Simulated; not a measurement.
# Sensitivity of the G0W0 gap of Bi2Se3 (Paraguanajuatite)

A base run on Bi2Se3 (Paraguanajuatite), then changed inputs.

Program: an electronic-structure code. Level of theory: G0W0 on PBE, plane waves, PAW. Results are calculated unless marked as measured.

### Step 1. Starting point

It takes space group R-3m (No. 166, trigonal). Conventional cell: a = 4.143 Å, b = 4.143 Å, c = 28.636 Å, α = 90.00°, β = 90.00°, γ = 120.00°. Bi has 6 Se at 2.85 to 3.07 Å nearest. Se has 6 Bi at 3.07 Å nearest. Se has 3 Bi at 2.85 Å nearest. Farther neighbours and most contacts between anions are not listed.

As a file:

```cif
data_structure
_symmetry_space_group_name_H-M 'R-3m:H'
_symmetry_Int_Tables_number 166
_cell_length_a 4.1430
_cell_length_b 4.1430
_cell_length_c 28.6360
_cell_angle_alpha 90.000
_cell_angle_beta 90.000
_cell_angle_gamma 120.000
_cell_volume 425.67
loop_
_atom_site_label
_atom_site_type_symbol
_atom_site_symmetry_multiplicity
_atom_site_Wyckoff_symbol
_atom_site_fract_x
_atom_site_fract_y
_atom_site_fract_z
_atom_site_occupancy
Bi1 Bi 6 c 0.66667 0.33333 0.73413 1
Se1 Se 3 a 0.00000 0.00000 0.00000 1
Se2 Se 6 c 0.33333 0.66667 0.87837 1
```

The cell and positions come from the Crystallography Open Database and are kept as given unless a step says otherwise. Spin-orbit coupling is left out unless a step names it. The default PAW set here is soft_2. Its files were made with PBE.

### Step 2. The base run: 4×4×4 mesh, 149 empty bands, screening to 60 eV

G0W0 replaces the xc potential by the self-energy, built once from these orbitals. Only a window of levels is corrected, while the sums run over the empty bands that the input names.

input.yaml

```yaml
crystal:
  lattice:
    - [2.0715, 1.1959810826, 9.5453333333]
    - [-2.0715, 1.1959810826, 9.5453333333]
    - [0.0, -2.3919621653, 9.5453333333]
  atoms:
    - { symbol: Bi, position: [0.4008, 0.4008, 0.4008] }
    - { symbol: Bi, position: [0.5992, 0.5992, 0.5992] }
    - { symbol: Se, position: [0.0, 0.0, 0.0] }
    - { symbol: Se, position: [0.2117, 0.2117, 0.2117] }
    - { symbol: Se, position: [0.7883, 0.7883, 0.7883] }
kpoints:
  mp_grid: { grid: [4, 4, 4] }
hamiltonian:
  xc: pbe
scf:
  occupations: { method: fixed }
gw:
  n_empty_bands: 149
  ecut_chi: 60
  qp_bands: [v2, c2]
  qp_kpoints: band_edges
  screening: { model: contour_deformation }
```

Run with:

```console
$ dft run input.yaml --threads 3 --pin off --max-ram 92160MiB --backend cuda --events-out ev --progress --plain --runs-dir out --devices 1 --max-vram 13GiB  # rebuilt from the run's record
```

Numbers of over 12 decimals in the logs are rounded to 6 here.

Output:

```text
GPUs: using 1 of 1 available (devices: 1).
Engine: dft, x86_64-unknown-linux-gnu
Pseudopotentials: kind: paw
Pseudopotential: Bi, paw, valence charge 15, recommended cutoff 420 eV (normal), Bi.paw
Pseudopotential: Se, paw, valence charge 16, recommended cutoff 420 eV (normal), Se.paw
Functional definition: PBE
  parameter kappa = 0.804
  parameter beta = 0.066725
  exchange = pbe_x(kappa = kappa, mu = beta*pi^2/3)
  correlation = pbe_c(beta = beta)
device memory: the entry about to start is reckoned to put 4.7 GiB on a device that reports 58.8 GiB free (of which the cap on the GPU budget leaves the run 13.0 GiB)
GPU FFT provider: cuFFT
GPU libraries: cuBLAS 13.8.2, cuFFT 12.4.0, cuSOLVER 12.3.4
Crystal: 5 atoms, lattice volume = 141.890 Å³
Basis set: ecut = 420 eV, 2743 PW (Γ)
Bands: 47, of which v1, the nominal top of the filled ones, is band 39 counted from 1 (38 counted from 0)
Symmetry: 12 space group operations
Space group: R-3m (ITA 166), of the structure as read, at distance tolerance 5.2e-5 Å
k-points: 13 of 64
Non-local potential: Bi, projectors of the file, l = 0: 2, l = 1: 2, l = 2: 2, l = 3: 2
Non-local potential: Se, projectors of the file, l = 0: 2, l = 1: 2, l = 2: 3, l = 3: 1
PAW form: soft (Blöchl's): semilocal exchange-correlation on the pseudo side does not see the compensation charge
PAW one-centre angular grid: Bi, 590 points (default); XC on 64 Gauss nodes
PAW one-centre angular grid: Se, 590 points (default); XC on 64 Gauss nodes
Initial density: superposition of atomic densities (neutral atoms: chi_scale 0, normalization atom), corrected by the library's trained network
Initial wavefunctions: pseudopotential atomic-orbital guess
GPU buffer pool allocated for 373248 grid points (all kernels)
GPU transforms: local potential and band sums: pruned to the plane-wave sphere, on 72×72×72
Functional: x = pbe(κ = 0.804, μ = 0.219515), c = pbe(β = 0.066725)
SCF iter   1: F=—  HF=-41202.230865 eV  |F-HF|=—  |Δ(HF+E_count)|=         —  Δρ=1.34e-3  dr2=5.62e-3  ethr=1.77e-3  ⟨swp⟩=5.0  Hψ=1969  notcnv=0  defer=72
preconditioner: auto → Resta (q_TF=auto, 2.469 Å⁻¹)  ε∞=4.1  [insulator: Δε(μ)=0.207 eV  Ē_g=9.374 eV  n_scr=36 (ndim 8)  ℏωp=16.5 eV  f_vac=0.032  ε∞_Penn≈4.1]
SCF iter   2: F=—  HF=-41202.229022 eV  |F-HF|=—  |Δ(HF+E_count)|=   1.84e-3  Δρ=6.52e-4  dr2=7.57e-4  ethr=7.21e-6  ⟨swp⟩=2.9  Hψ=1071  notcnv=0  defer=75
SCF iter   3: F=—  HF=-41202.229117 eV  |F-HF|=—  |Δ(HF+E_count)|=   9.47e-5  Δρ=3.30e-4  dr2=1.80e-4  ethr=9.70e-7  ⟨swp⟩=2.2  Hψ=791  notcnv=0  defer=75
SCF iter   4: F=—  HF=-41202.229230 eV  |F-HF|=—  |Δ(HF+E_count)|=   1.14e-4  Δρ=1.25e-4  dr2=2.85e-5  ethr=2.30e-7  ⟨swp⟩=2.2  Hψ=976  notcnv=0  defer=50
[...]
conduction bottom: of the k-points left out ik 1 came nearest to being solved in a further pass, in band 40 (counted from 1, as in the quasiparticle table): it holds the edge there only if its correction is more favourable than any solved in that band by at least 0.982 eV; those differ by 0.179 eV
  `?` marks the rows in doubt; gw_qp.tsv's column doubts and the gw_qp event give each row's grounds
    ik  band        ε_KS         Σx   Σc(E_QP)       V_xc       Z   E_QP_lin       E_QP  E_QP is
     0    38      7.8651   -17.1240     2.1386   -14.8963  0.7226     7.7753     7.7760  root
     0    39      9.0726   -16.2906     0.7854   -15.5947  0.7417     9.1615     9.1622  root
     0    40      9.3009    -9.9986    -2.5907   -12.7919  0.7706     9.5211     9.5035  root ?
     0    41     10.4736    -9.9486    -2.9998   -13.3144  0.7564    10.7729    10.8396  root ?
     2    38      7.8393   -17.0962     2.1283   -14.8731  0.7251     7.7438     7.7445  root
     2    39      8.5170   -16.4360     1.2650   -15.1811  0.7424     8.5269     8.5269  root
     2    40      9.9203    -9.8142    -2.8962   -12.9294  0.7673    10.1794    10.1393  root ?
     2    41     11.0006   -10.0817    -3.0659   -13.5222  0.7545    11.3273    11.3753  root ?
     4    38      8.1046   -16.3266     1.5291   -14.7738  0.7159     8.0809     8.0809  root
     4    39      8.1688   -16.6734     1.7253   -14.9172  0.7171     8.1378     8.1379  root
     4    40     10.9345   -10.3758    -3.0271   -13.7848  0.7447    11.2643    11.3164  root ?
     4    41     11.0982   -10.5148    -3.1568   -14.0678  0.7334    11.4561    11.4944  root ?
     6    38      7.4374   -16.8487     2.3644   -14.3724  0.6909     7.3231     7.3256  root
     6    39      8.0735   -16.5230     1.6056   -14.8737  0.7377     8.0298     8.0299  root
     6    40     10.4159    -9.9552    -2.9961   -13.1649  0.7471    10.6596    10.6295  root ?
     6    41     11.0349    -9.6119    -3.1283   -13.1057  0.7577    11.3311    11.4004  root ?
     7    38      7.7944   -17.0656     2.1715   -14.8024  0.7186     7.7018     7.7027  root
     7    39      8.8021   -15.4275     0.7053   -14.7918  0.7357     8.8711     8.8717  root
     7    40      9.5571   -10.8978    -2.4506   -13.5526  0.7448     9.7840     9.7614  root ?
     7    41     10.6046   -10.0479    -3.0507   -13.4623  0.7473    10.9095    10.9683  root ?
     8    38      7.9593   -16.8939     1.8514   -14.9961  0.7388     7.9127     7.9130  root
     8    39      8.8075   -16.7371     1.2376   -15.5553  0.7420     8.8630     8.8634  root
     8    40      9.9529    -9.8978    -2.8387   -13.0985  0.7678    10.2347    10.3149  root ?
     8    41     10.9994   -10.2570    -3.1239   -13.7608  0.7508    11.3451    11.3793  root ?
    12    38      7.6981   -17.0173     2.2532   -14.6664  0.7117     7.5991     7.6004  root
    12    39      8.6222   -15.8052     1.0984   -14.7460  0.7266     8.6611     8.6615  root
    12    40      9.7111   -10.5930    -2.7413   -13.5450  0.7337     9.9510     9.9218  root ?
    12    41     10.7810   -10.1928    -3.1285   -13.6828  0.7309    11.0924    11.1424  root ?
[key lines of the parts left out:]
SCF converged after 7 iterations
Free energy (F): -41202.229253 eV
Fermi energy:    9.072591 eV
```

The job ended after 13 s (1 × NVIDIA H100 80GB HBM3 (shared by 6 runs) with 3 threads of AMD EPYC 7R13 (Zen 3), shared host; peak memory 1.3 GiB).

Numbers from this step:

```
bands summed                                 : 188
RPA ε∞ on this mesh (eigenvalues)            : 21.26, 21.26, 51.44
plane waves in the screening matrix          : 157
q-points in the mesh                         : 64
G0W0 gap on the mesh                         : 0.3414 eV
k of the valence top                         : 0, 0, 0
k of the conduction bottom                   : 0, 0, 0
starting gap on the mesh                     : 0.2284 eV
Z at the valence top                         : 0.7417
Z at the conduction bottom                   : 0.7706
least direct G0W0 gap on the computed points : 0.3414 eV
```

The gap on the mesh goes from 0.23 eV to 0.34 eV, a correction of +0.11 eV. The program marks an edge row as in doubt. Between the two edge states, bare exchange in place of the xc potential would open the gap by 3.49 eV, and correlation takes back 3.38 eV.

### Step 3. Variant: norm-conserving files, smooth pair densities

This step: G0W0 on PBE, plane waves, norm-conserving pseudopotentials.

Changes to input.yaml since step 2:

```diff
@@ -15,2 +15,3 @@
   xc: pbe
+  pseudopotentials: { kind: nc }
 scf:
@@ -18,4 +19,4 @@
 gw:
-  n_empty_bands: 149
-  ecut_chi: 60
+  n_empty_bands: 230
+  ecut_chi: 80
   qp_bands: [v2, c2]
@@ -23 +24,2 @@
   screening: { model: contour_deformation }
+  pair_densities: pseudo
```

Output:

```text
GPUs: using 1 of 1 available (devices: 1).
[...]
GPU FFT provider: cuFFT
GPU libraries: cuBLAS 13.8.2, cuFFT 12.4.0, cuSOLVER 12.3.4
Crystal: 5 atoms, lattice volume = 141.890 Å³
Basis set: ecut = 1170.089609 eV, 12917 PW (Γ)
Bands: 47, of which v1, the nominal top of the filled ones, is band 39 counted from 1 (38 counted from 0)
[... 1 set-up line as in the run before ...]
[...]
k-points: 13 of 64
[...]
GPU buffer pool allocated for 1728000 grid points (all kernels)
[...]
SCF iter   1: F=—  HF=-14351.554260 eV  |F-HF|=—  |Δ(HF+E_count)|=         —  Δρ=3.26e-2  dr2=6.21e0  ethr=3.10e-3  ⟨swp⟩=5.0  Hψ=1934  notcnv=0  defer=70
[...]
SCF iter   9: F=-14350.724582 eV  HF=-14350.724582 eV  |F-HF|=3.82e-8  |Δ(HF+E_count)|=   7.84e-7  Δρ=3.61e-6  dr2=2.19e-8  ethr=1.28e-10  ⟨swp⟩=12.8  Hψ=2640  notcnv=0
SCF 1 converged in 9 iterations: F = -14350.724582 eV  dr2 = 2.19e-8
[...]
NSCF: frozen V_eff on 13 k-points
[...]
G₀W₀ screening: q 1/13
[... further progress lines ...]
[...]
SCF converged after 9 iterations
Free energy (F): -14350.724582 eV
[...]
Internal energy: -14350.724582 eV  (E = F + TS)
E sigma→0 (E₀):  -14350.724582 eV
Fermi energy:    9.434529 eV
[...]
--- Band table (eV; the first three rows and the last of 13) ---
  k-point 0: bands = [... 35 lower, 7.5656, 8.2295, 8.2295, 9.4345, 9.6566, 10.8278, 10.8278, 11.5643, ... 4 higher]
  k-point 1: bands = [... 35 lower, 7.5926, 8.1908, 8.2850, 8.9082, 10.6383, 11.3796, 11.6144, 12.2028, ... 4 higher]
  k-point 2: bands = [... 35 lower, 6.4405, 7.2874, 8.2039, 8.8789, 10.2748, 11.3532, 12.4021, 12.5777, ... 4 higher]
  k-point 12: bands = [... 35 lower, 7.8888, 8.0614, 8.0614, 8.9856, 10.0686, 11.1355, 11.1355, 11.4960, ... 4 higher]
[...]
0    38      8.2295   -16.6328     2.4082   -13.4148  0.7198     7.4329     7.4198  root
     0    39      9.4345   -15.6245     1.0843   -13.7791  0.7379     8.6433     8.6733  root
     0    40      9.6566    -9.1812    -2.2674   -11.1054  0.7673     9.3175     9.3134  root
     0    41     10.8278    -8.9640    -2.6762   -11.3804  0.7529    10.5717    10.5680  root
     2    38      8.2039   -16.6239     2.3968   -13.3992  0.7219     7.3935     7.3761  root
     2    39      8.8789   -15.7520     1.5386   -13.4410  0.7388     8.0785     8.1064  root
     2    40     10.2748    -9.0005    -2.5628   -11.2662  0.7639     9.9816     9.9777  root
     2    41     11.3532    -9.1691    -2.7435   -11.6473  0.7509    11.0915    11.0878  root
[...]
8    39      9.1675   -16.1166     1.5612   -13.7625  0.7384     8.3318     8.3746  root ?
[...]
12    38      8.0614   -16.5873     2.5384   -13.2479  0.7081     7.2735     7.2603  root
    12    39      8.9856   -15.1488     1.4274   -12.9786  0.7229     8.2654     8.2428  root
    12    40     10.0686    -9.9178    -2.4241   -11.9400  0.7308     9.6783     9.6667  root
    12    41     11.1355    -9.2267    -2.7672   -11.7151  0.7264    10.8647    10.8567  root
```

It took 58 s on 1 × NVIDIA H100 80GB HBM3 (shared by 6 runs) with 3 threads; peak memory 2.2 GiB.

The G0W0 gap on the mesh is 0.640 eV.

Against the base:

```tsv
setting	base	variant
files	default PAW	norm-conserving
empty bands	149	230
screening cutoff (eV)	60	80
pair densities	-	pseudo
```

```tsv
quantity	variant	base
starting gap on the mesh	0.222	0.228
G0W0 gap on the mesh	0.640	0.341
least direct G0W0 gap on the computed points	0.640	0.341
Z at the valence top	0.738	0.742
Z at the conduction bottom	0.767	0.771
```

### Step 4. Results

| Property | Result |
| --- | --- |
| base | 0.34 eV, 13 s |
| norm-conserving files, smooth pair densities | 0.64 eV, 58 s |

In words: Norm-conserving files, smooth pair densities: the gap moves by +0.30 eV and the time by a factor of 4.6 (the plane-wave cutoff goes from 420 to 1170.09 eV). The variant differs from the base in files, empty bands, screening cutoff and pair densities together, so the change can't be laid to one of them. All runs here use a coarse mesh and modest cutoffs; they test settings and are not final values. The RPA ε∞ on this mesh reaches over 25; with a narrow direct gap a coarse mesh can overstate it, and the correction is then too small. The many-body steps are scalar-relativistic: spin-orbit coupling is not in them. The program marks a band-edge row as in doubt, so the gap is less sure than its digits.

[Paths, hosts, dates, memory and timing lines, banners, echoed tables and standing remarks are left out of the program output.]

[Logs are printed without paths, hosts, clocks, repeated set-up lines and the standing remarks that a program may print on its own settings, such as how far it seeks lower states.]

[Runs of the session that timed out or met a known fault of the program may be left out.]

[Cells called generated may have been cut or substituted from an entry of the Crystallography Open Database or the Materials Project.]

[Hosts, paths, dates, database ids (printed as entryN), source tags and the programs' standing remarks are cut or masked in the printed files.]
